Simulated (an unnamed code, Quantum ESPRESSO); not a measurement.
# GdS (Fm-3m): what a setting does to the phonons, part 4 of 4

Which settings are enough for the phonons of GdS (Fm-3m)?

Quantum ESPRESSO 7.5; DFT PBEsol, scalar-relativistic, plane waves, PseudoDojo norm-conserving, 4f in core pseudopotentials.

So far. Step 22 (Linear response at Γ, ecutrho 528 Ry): The highest optical mode lies at 282.1 cm⁻¹, +0.0 from the run before. Step 23 (The series together: ecutrho/ecutwfc): The optical modes lie up to 0.2 cm⁻¹ from the reference run of the series, and 0.01 cm⁻¹ in the run next to it. These are the frequencies of ph.x before the sum rule.

## (24) The same in the unnamed code

A second program on the same cell, potentials, cutoff and meshes tests the implementation of the phonon response, not its convergence. Its k mesh is centred on Γ.

This step: DFT PBEsol, scalar-relativistic, plane waves, norm-conserving pseudopotentials, 4f in core (unnamed code).

input.yaml reads:

```yaml
crystal:
  lattice:
    - [-2.7522007659, 0.0, 2.7522007659]
    - [0.0, 2.7522007659, 2.7522007659]
    - [-2.7522007659, 2.7522007659, 0.0]
  atoms:
    - { symbol: Gd, position: [0.0, 0.0, 0.0] }
    - { symbol: S, position: [0.5, 0.5, 0.5] }
kpoints:
  mp_grid: { grid: [12, 12, 12] }
hamiltonian:
  xc: pbesol
  pseudopotentials:
    kind: nc
    paw: { Gd: "pseudopotentials/pbe/nc/lanthanide_3plus/Gd.nc.paw" }
    accuracy: standard
scf:
  occupations: { method: cold, width: 0.27211 }
output:
  eigenvalues: true
basis:
  ecutwfc: 598.65
phonons:
  method: dfpt
```

The run is started by

```sh
$ dft run input.yaml --threads 4 --pin off --max-ram 8192MiB --backend cpu --events-out ev --progress --plain --runs-dir out
```

Numbers of over 12 decimals in the logs are rounded to 6 here.

Output:

```text
Warning: basis.ecutwfc = 598.65 eV is below the records' recommended 707.496042 eV, and the density's cutoff is lower with it unless basis.ecutrho_ratio is high enough to keep the records' density cutoff: compare with a run at a higher cutoff
Warning: <dir> the record states the generating functional pbe (its physics header spells it `PBE`), which answers neither for hamiltonian.xc's functional nor for the pbesol family's — results may be inconsistent (PPs are generated against a specific XC)
Engine: dft, aarch64-unknown-linux-gnu
Pseudopotentials: kind: nc
Pseudopotential: Gd, nc, valence charge 11, recommended cutoff 707.496042 eV (normal), <dir>
Pseudopotential: S, nc, valence charge 6, recommended cutoff 707.496042 eV (normal), S.nc.paw (PseudoDojo's, or run here from an input of PseudoDojo's; its table is named by hamiltonian.pseudopotentials.accuracy)
Functional definition: PBEsol
  exchange = pbesol_x
  correlation = pbesol_c
Crystal: 2 atoms, lattice volume = 41.694 Å³
Basis set: ecut = 598.65 eV, 1411 PW (Γ), exchange–correlation on 64×64×64 points (8 copies of the dense FFT grid, shifted against one another)
Bands: 13, of which v1, the nominal top of the filled ones, is band 9 counted from 1 (8 counted from 0)
Symmetry: 48 space group operations
k-points: 163 of 1728 (irreducible under 8 space group operations, time reversal used)
Non-local potential: Gd, projectors of the file, l = 0: 2, l = 1: 2, l = 2: 2, l = 3: 1
Non-local potential: S, projectors of the file, l = 0: 2, l = 1: 2, l = 2: 2
Initial density: superposition of atomic densities (chi_scale 0.1, normalization cell, long waves kept (reshape's long-wave potential 0.00 eV rms))
Initial wavefunctions: pseudopotential atomic-orbital guess
Functional: x = pbesol(κ = 0.804, μ = 0.123457), c = pbesol(β = 0.046)
SCF iter   1: F=—  HF=-1433.744681 eV  |F-HF|=—  |Δ(HF+E_count)|=         —  Δρ=2.36e-2  dr2=2.68e-1  ethr=3.10e-3  ⟨swp⟩=7.2  Hψ=38677  notcnv=0
automatic band count: the SCF goes on with 17 bands, as 13 were too few: they end inside the smearing window of the response
preconditioner: auto → Kerker (q_TF=auto, 2.349 Å⁻¹)  [metal: Δε(μ)=0.125 eV  Ē_g=11.743 eV  σ=0.272 eV  W_gap=0.31  n_scr=14 (ndim 8)  ℏωp=17.3 eV  f_vac=0.000  D(μ)=0.73/eV (n_scr^D=0)]
SCF iter   2: F=—  HF=-1433.680483 eV  |F-HF|=—  |Δ(HF+E_count)|=   6.42e-2  S|Δr|=    0.00e0  Δρ=1.22e-2  dr2=6.81e-2  ethr=1.58e-3  ⟨swp⟩=1.9  Hψ=4644  notcnv=0  defer=2
SCF iter   3: F=—  HF=-1433.660299 eV  |F-HF|=—  |Δ(HF+E_count)|=   2.02e-2  S|Δr|=    0.00e0  Δρ=2.64e-3  dr2=4.12e-3  ethr=4.01e-4  ⟨swp⟩=2.5  Hψ=3397  notcnv=0  defer=4
SCF iter   4: F=—  HF=-1433.659508 eV  |F-HF|=—  |Δ(HF+E_count)|=   7.92e-4  S|Δr|=    0.00e0  Δρ=4.70e-4  dr2=6.22e-5  ethr=2.42e-5  ⟨swp⟩=2.6  Hψ=3840  notcnv=0  defer=4
SCF iter   5: F=—  HF=-1433.659517 eV  |F-HF|=—  |Δ(HF+E_count)|=   9.72e-6  S|Δr|=    0.00e0  Δρ=1.01e-4  dr2=4.01e-6  ethr=3.66e-7  ⟨swp⟩=2.5  Hψ=3827  notcnv=0  defer=4
SCF iter   6: F=—  HF=-1433.659520 eV  |F-HF|=—  |Δ(HF+E_count)|=   2.31e-6  S|Δr|=    0.00e0  Δρ=1.98e-5  dr2=1.26e-7  ethr=2.36e-8  ⟨swp⟩=2.3  Hψ=3255  notcnv=0  defer=4
SCF iter   7: F=—  HF=-1433.659519 eV  |F-HF|=—  |Δ(HF+E_count)|=   3.15e-7  S|Δr|=    0.00e0  Δρ=2.53e-6  dr2=1.46e-9  ethr=7.43e-10  ⟨swp⟩=2.5  Hψ=4227  notcnv=0  defer=221
SCF iter   8: F=—  HF=-1433.659519 eV  |F-HF|=—  |Δ(HF+E_count)|=  1.94e-10  S|Δr|=    0.00e0  Δρ=2.78e-7  dr2=3.76e-11  ethr=8.60e-12  ⟨swp⟩=2.7  Hψ=3802  notcnv=0  defer=228
SCF iter   9: F=-1433.659519 eV  HF=-1433.659519 eV  |F-HF|=2.27e-13  |Δ(HF+E_count)|=  1.90e-10  S|Δr|=    0.00e0  Δρ=3.90e-8  dr2=3.74e-13  ethr=1.00e-12  ⟨swp⟩=15.4  Hψ=24198  notcnv=0
SCF 1 converged in 9 iterations: F = -1433.659519 eV  dr2 = 3.74e-13
DFPT response loops at Γ: preconditioner auto → Kerker (q_TF=auto, 2.349 Å⁻¹) (partly filled bands, converged f_vac=0.000); β = 1.00, the filter's whole step (`scf.mixing.beta` (0.50) is not read by the response loops under this deck's `scf.mixing.preconditioner`; to damp them name `kerker` or `kerker_dos`, under which they read `scf.mixing.beta`, and type it under 1.00, their step now; both keys bind the ground state too); Broyden in place of MSR1
SCF converged after 9 iterations
Stability not checked: this state was not tested for a lower state beside it, because cold or Methfessel-Paxton smearing, or corrected tetrahedra, fill the levels in a way that the test cannot read (fill_not_monotonic; see scf.lower_state_search)
Free energy (F): -1433.659519 eV
Harris-Foulkes:  -1433.659519 eV  (|F-HF|=2.27e-13)
Internal energy: -1433.661211 eV  (E = F + TS)
E sigma→0 (E₀):  -1433.660083 eV
Entropy (-TS):   0.001691 eV (0.846 meV/atom)
Fermi energy:    12.840312 eV
Step filling:    the computed levels leave a gap of 0.0676 eV = 0.2 smearing widths at the electron count; against every level under it full and every level over it empty, smearing changes F+E_penalty+E_count by +2.350 meV and its σ→0 estimate by +1.786 meV
--- Per-component energies (eV) ---
  E_band       = -65.593005
  E_kinetic    = 382.319073
  E_local      = -550.968424  (includes V_loc(G=0)·N_el)
  E_nonlocal   = 80.731435
  E_hartree    = 151.018460
  E_xc         = -367.073615
  E_vxc        = -279.712006  (∫ρ·V_xc dr)
  E_ewald      = -1129.688140
  E_smearing   = 0.001691  (= −TS)
  E_closure    = 0.000000  (closes the sum)
  Σ components = -1433.659519   (vs F -1433.659519, Δ=0.00e0)
--- Band table (eV; the first three rows and the last of 163) ---
  k-point 0: bands = [... 5 lower, 9.6080, 9.6080, 9.6080, 12.6080, 12.6080, 12.6080, 13.5383, 13.5383, ... 4 higher]
  k-point 1: bands = [... 5 lower, 9.1794, 9.3619, 9.3619, 12.7132, 12.7642, 12.7642, 13.9158, 13.9158, ... 4 higher]
  k-point 2: bands = [... 5 lower, 8.2775, 8.8393, 8.8393, 12.9033, 13.1788, 13.1788, 14.8734, 14.8734, ... 4 higher]
  k-point 162: bands = [... 5 lower, 7.8037, 9.0318, 9.0318, 10.3560, 14.9287, 16.2286, 17.1635, 17.1635, ... 4 higher]
--- Phonons (Γ-DFPT): 2 representative perturbations + reference, on 163 of 1728 k-points (Σ response iterations 7) ---
  k mesh reduced under 8 symmetry operations, with k and −k counted as one. Each operation leaves every solved perturbation unchanged. A smaller set is not used because it would not reduce the number of displacements times k-points to solve
  ASR residual: 2.808e-5 → 0.000e0 eV/Å²; symmetrization residual: 2.897e-6 eV/Å²
  ASR residual per site (eV/Å²): 2.13e-5 2.81e-5
  Γ frequencies (cm⁻¹): 0.00 0.00 0.00 282.18 282.18 282.18
  non-analytic LO–TO correction: not included (Born effective charges unavailable; polar crystals: no LO–TO splitting at Γ)
```

Elapsed: 12 s, on 4 threads of Arm Neoverse V2, shared host; peak memory 0.68 GiB.

Read from the output:

```
sum-rule residual before enforcement             : 2.81e-5 eV/Å²
highest optical zone-centre mode (no LO-TO term) : 282.2 cm⁻¹
lowest optical zone-centre mode                  : 282.2 cm⁻¹
```

## (25) The two compared: QE PseudoDojo and the unnamed code, PseudoDojo

Numbers from this step:

| Property | Result |
| --- | --- |
| root-mean-square difference | 0.08 cm⁻¹ |
| largest difference | 0.08 cm⁻¹ |

Frequencies side by side, by row:

```
q (reciprocal lattice)  mode  QE PseudoDojo (cm⁻¹)  unnamed, PseudoDojo (cm⁻¹)
                 0 0 0     1                     0                          0
                 0 0 0     2                     0                          0
                 0 0 0     3                     0                          0
                 0 0 0     4                 282.1                      282.2
                 0 0 0     5                 282.1                      282.2
                 0 0 0     6                 282.1                      282.2
```

At the zone centre the largest difference (acoustic modes at Γ apart) is 0.03 % of the highest mode.

## (26) Summary of results

```yaml
space_group_after_relaxation: Fm-3m
volume_per_atom: 20.8 Å³
highest_optical_zone_centre_mode_no_lo_to_term: 282.1 cm⁻¹
imaginary_optical_modes_at_the_zone_centre_no_q_mesh_in_this_session: none
shift_between_the_two_tightest_values_of_ecutrho_ecutwfc: 0.0100 cm⁻¹
largest_difference_from_dft_pseudodojo: 0.08 cm⁻¹
```

**Reading.** The step to the tightest ecutrho/ecutwfc moves no mode (acoustic ones at Γ apart) by more than 0.05 cm⁻¹, and from ecutrho/ecutwfc 4 on these modes hold within 1 cm⁻¹ of the tightest run. Over the series in ecutrho/ecutwfc the highest listed mode runs from 281.9 to 282.1 cm⁻¹. Over the series in alpha_mix the highest listed mode runs from 281.9 to 281.9 cm⁻¹. At the PBEsol level the optical modes of GdS (Fm-3m) at the zone centre lie at 282 cm⁻¹. QE PseudoDojo and the unnamed code, PseudoDojo agree to 0.08 cm⁻¹ (0.03 % of the highest mode compared) on all solved modes but the acoustic ones at Γ, without the LO-TO term. These are harmonic frequencies at zero temperature: anharmonic shifts and linewidths and thermal expansion are left out. Spin-orbit coupling is left out, which can matter for the heavy elements here. In a metal the frequencies hang on the k mesh and the smearing, most of all near Kohn anomalies. The runs are without spin polarisation, although the cell has an odd electron count or an open d or f shell, so a magnetic state was not tested. The 4f electrons are frozen in the core as for a trivalent ion, in files made for PBE, so their moments and any magnetic order are left out. The relaxation ran at 44 Ry, under the 52 Ry recommended for these files; the stress of so short a basis can leave the cell about one per cent too small. The unnamed code warns that the cutoff lies 15 % under the one recommended for these files; agreement at one cutoff is not convergence. The structure comes from a database and need not be the phase that is stable at ambient conditions.

[Host names and launcher messages were left out of these logs when they were recorded.]

[Logs are printed without paths, hosts, clocks, repeated set-up lines and the standing remarks that a program may print on its own settings, such as how far it seeks lower states.]

[Hosts, paths, dates, database ids (printed as entryN), source tags and the programs' standing remarks are cut or masked in the printed files.]
